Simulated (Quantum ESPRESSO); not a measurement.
## NaFeO2 with spin–orbit coupling along several axes

Which axis do the moments of NaFeO2 prefer, and by how much?

Method: PBEsol; plane waves with PseudoDojo 0.4.1 SR PBEsol standard potentials, then spin–orbit coupling on the fully relativistic files of the same set, in Quantum ESPRESSO 7.5.

Most raw output is cut from this account.

## Step 1: The starting structure

It takes space group R-3m (No. 166, trigonal). Conventional cell: a = 3.018 Å, b = 3.018 Å, c = 16.011 Å, α = 90.00°, β = 90.00°, γ = 120.00°. Nearest to Na lie 6 O at 2.35 Å. Nearest to Fe lie 6 O at 2.06 Å. O has 3 Fe at 2.06 Å and 3 Na at 2.35 Å nearest. Farther neighbours and most contacts between anions are not listed.

The cell comes from Materials Project 2023-11-01, a database of computed structures, and need not be the stable phase.

## Step 2: Collinear run on scalar-relativistic files

The input, pw.in:

```
&CONTROL
  calculation = 'scf'
  prefix = 'pwscf'
  outdir = './tmp'
  pseudo_dir = './pseudo'
  disk_io = 'low'
/
&SYSTEM
  ibrav = 0
  celldm(1) = 8
  nat = 4
  ntyp = 3
  ecutwfc = 68
  nbnd = 29
  occupations = 'smearing'
  smearing = 'fd'
  degauss = 0.00734986
  nspin = 2
  starting_magnetization(1) = 0
  starting_magnetization(2) = 0.25
  starting_magnetization(3) = 0
/
&ELECTRONS
  conv_thr = 8d-11
  electron_maxstep = 150
  mixing_beta = 0.3
/
ATOMIC_SPECIES
Na     22.9898 Na.upf
Fe     55.8450 Fe.upf
O      15.9990 O.upf
CELL_PARAMETERS alat
   0.3564502976293    0.2057966752795    1.2606964659090
  -0.3564502976293    0.2057966752795    1.2606964659090
   0.0000000000000   -0.4115933505589    1.2606964659090
ATOMIC_POSITIONS crystal
Na      0.0000000000    0.0000000000    0.0000000000
Fe      0.5000000000    0.5000000000    0.5000000000
O       0.7651388400    0.7651388400    0.7651388400
O       0.2348611600    0.2348611600    0.2348611600
K_POINTS automatic
8 8 8 0 0 0
```

Launch:

```sh
$ OMP_NUM_THREADS=1 mpirun -n 4 pw.x -nk 4 -in pw.in > pw.out
```

The job ended after 98 s (4 MPI ranks of AMD EPYC 7R32 (Zen 2), shared host; peak memory 0.61 GiB).

Spin moment in the atom's sphere by atom:

```
atom  spin moment in the atom's sphere (μB)
 Na1                                   0.01
 Fe2                                   3.73
  O3                                   0.34
  O4                                   0.34
```

Read from the output:

```
smearing term TS       : 0.05648 eV
magnetization          : 4.768 μB
absolute magnetization : 4.773 μB
final state            : ferromagnetic
```

## Step 3: One pass along [001] on 10×10×10

Each pass runs in a folder of its own that holds a copy of a collinear save from that input. The collinear spin density is turned to the axis, and its potential is diagonalised once with spin–orbit coupling on fully relativistic PseudoDojo files; the sums over occupied states, with the smearing term, are then compared.

The input, pass.in:

```
&CONTROL
  calculation = 'nscf'
  prefix = 'pwscf'
  outdir = './tmp'
  pseudo_dir = './pseudo_fr'
  disk_io = 'nowf'
/
&SYSTEM
  ibrav = 0
  celldm(1) = 8
  nat = 4
  ntyp = 3
  ecutwfc = 68
  nbnd = 54
  occupations = 'smearing'
  smearing = 'fd'
  degauss = 0.00734986
  noncolin = .true.
  lspinorb = .true.
  lforcet = .true.
  starting_magnetization(1) = 0
  angle1(1) = 0
  angle2(1) = -0
  starting_magnetization(2) = 0.25
  angle1(2) = 0
  angle2(2) = -0
  starting_magnetization(3) = 0
  angle1(3) = 0
  angle2(3) = -0
/
&ELECTRONS
  conv_thr = 8d-11
  electron_maxstep = 150
  mixing_beta = 0.3
  startingpot = 'file'
  startingwfc = 'random'
  diago_thr_init = 1d-09
  diago_full_acc = .true.
/
ATOMIC_SPECIES
Na     22.9898 Na.upf
Fe     55.8450 Fe.upf
O      15.9990 O.upf
CELL_PARAMETERS alat
   0.3564502976293    0.2057966752795    1.2606964659090
  -0.3564502976293    0.2057966752795    1.2606964659090
   0.0000000000000   -0.4115933505589    1.2606964659090
ATOMIC_POSITIONS crystal
Na      0.0000000000    0.0000000000    0.0000000000
Fe      0.5000000000    0.5000000000    0.5000000000
O       0.7651388400    0.7651388400    0.7651388400
O       0.2348611600    0.2348611600    0.2348611600
K_POINTS automatic
10 10 10 0 0 0
```

Launch:

```sh
$ OMP_NUM_THREADS=1 mpirun -n 4 pw.x -nk 4 -in pass.in > pass.out
```

Run time: 3 min. Hardware: 4 MPI ranks; peak memory 0.45 GiB.

## Step 4: One pass along [100] on 10×10×10

Edit pass.in of step 3 so:

```diff
@@ -21,10 +21,10 @@
   starting_magnetization(1) = 0
-  angle1(1) = 0
-  angle2(1) = -0
+  angle1(1) = 90
+  angle2(1) = 0
   starting_magnetization(2) = 0.25
-  angle1(2) = 0
-  angle2(2) = -0
+  angle1(2) = 90
+  angle2(2) = 0
   starting_magnetization(3) = 0
-  angle1(3) = 0
-  angle2(3) = -0
+  angle1(3) = 90
+  angle2(3) = 0
 /
```

The job ended after 7.9 min (4 MPI ranks; peak memory 0.45 GiB).

## Step 5: The smearing term

The sum of energies times occupations is what pw.x prints as eband (for fewer than 100 k points). With Fermi–Dirac smearing the quantity to compare holds −TS as well, computed here from the energies and weights in the run's XML file (meV a cell, from the first axis, mesh 10×10×10):

```
 axis  plain sum      −TS  free energy
[001]     0.0000   0.0000       0.0000
[100]     0.1110  -0.1725      -0.0615
```

## Step 6: The axes together

A pass yields neither state nor moment: for the force theorem these columns are the collinear run's. Anisotropy, by row:

```
          way      mesh   axis          state  energy less the first axis' (meV a primitive cell)  largest spin moment (μB)  CPU time (s)
force theorem  10x10x10  [001]  ferromagnetic                                                   0                     3.727         708.9
force theorem  10x10x10  [100]  ferromagnetic                                            -0.06154                     3.727          1888
```

## Step 7: Summary of results

```yaml
state: ferromagnetic
largest_spin_moment: 3.73 μB
easy_axis_of_those_tried_on_this_mesh: not resolved
energy_along_100_less_001_force_theorem: -0.0615 meV a primitive cell, -0.23 MJ/m³
```

In words: On 10×10×10, leaving out the smearing term would shift a difference by 0.17 meV, against 0.062 meV for the largest, and would turn a sign. Differences this small usually change with the mesh, so the easy axis is taken as not resolved. One mesh cannot show that the size is converged, and with itinerant moments even the sign can change with the mesh. Shape anisotropy is not included. The moments were started parallel in the primitive cell; if the crystal orders otherwise, its anisotropy is another. Energies are free energies at an electronic temperature of 1160 K, which lowers moments and differences where the moments are itinerant. No Hubbard term acts here. In such compounds local and semilocal functionals without one often delocalise the d electrons, and can shrink or lose moments and miss the size, sign and order of the couplings. The cutoff lies under the 90 Ry that these files are usually run at. The smearing term is large for its width, so states at the Fermi level are partly filled: at this level the cell is a metal or has a gap of a few widths at most.

[Logs and program files are shortened in this print: banners, set-up blocks, solver, clock and traceback lines can be left out without a mark of their own.]

[Logs are printed without paths, hosts, clocks, repeated set-up lines and the standing remarks that a program may print on its own settings, such as how far it seeks lower states.]

[Hosts, paths, dates, database ids (printed as entryN), source tags and the programs' standing remarks are cut or masked in the printed files.]

[Where a cell is said to come from a database of computed structures, the database is the Materials Project.]
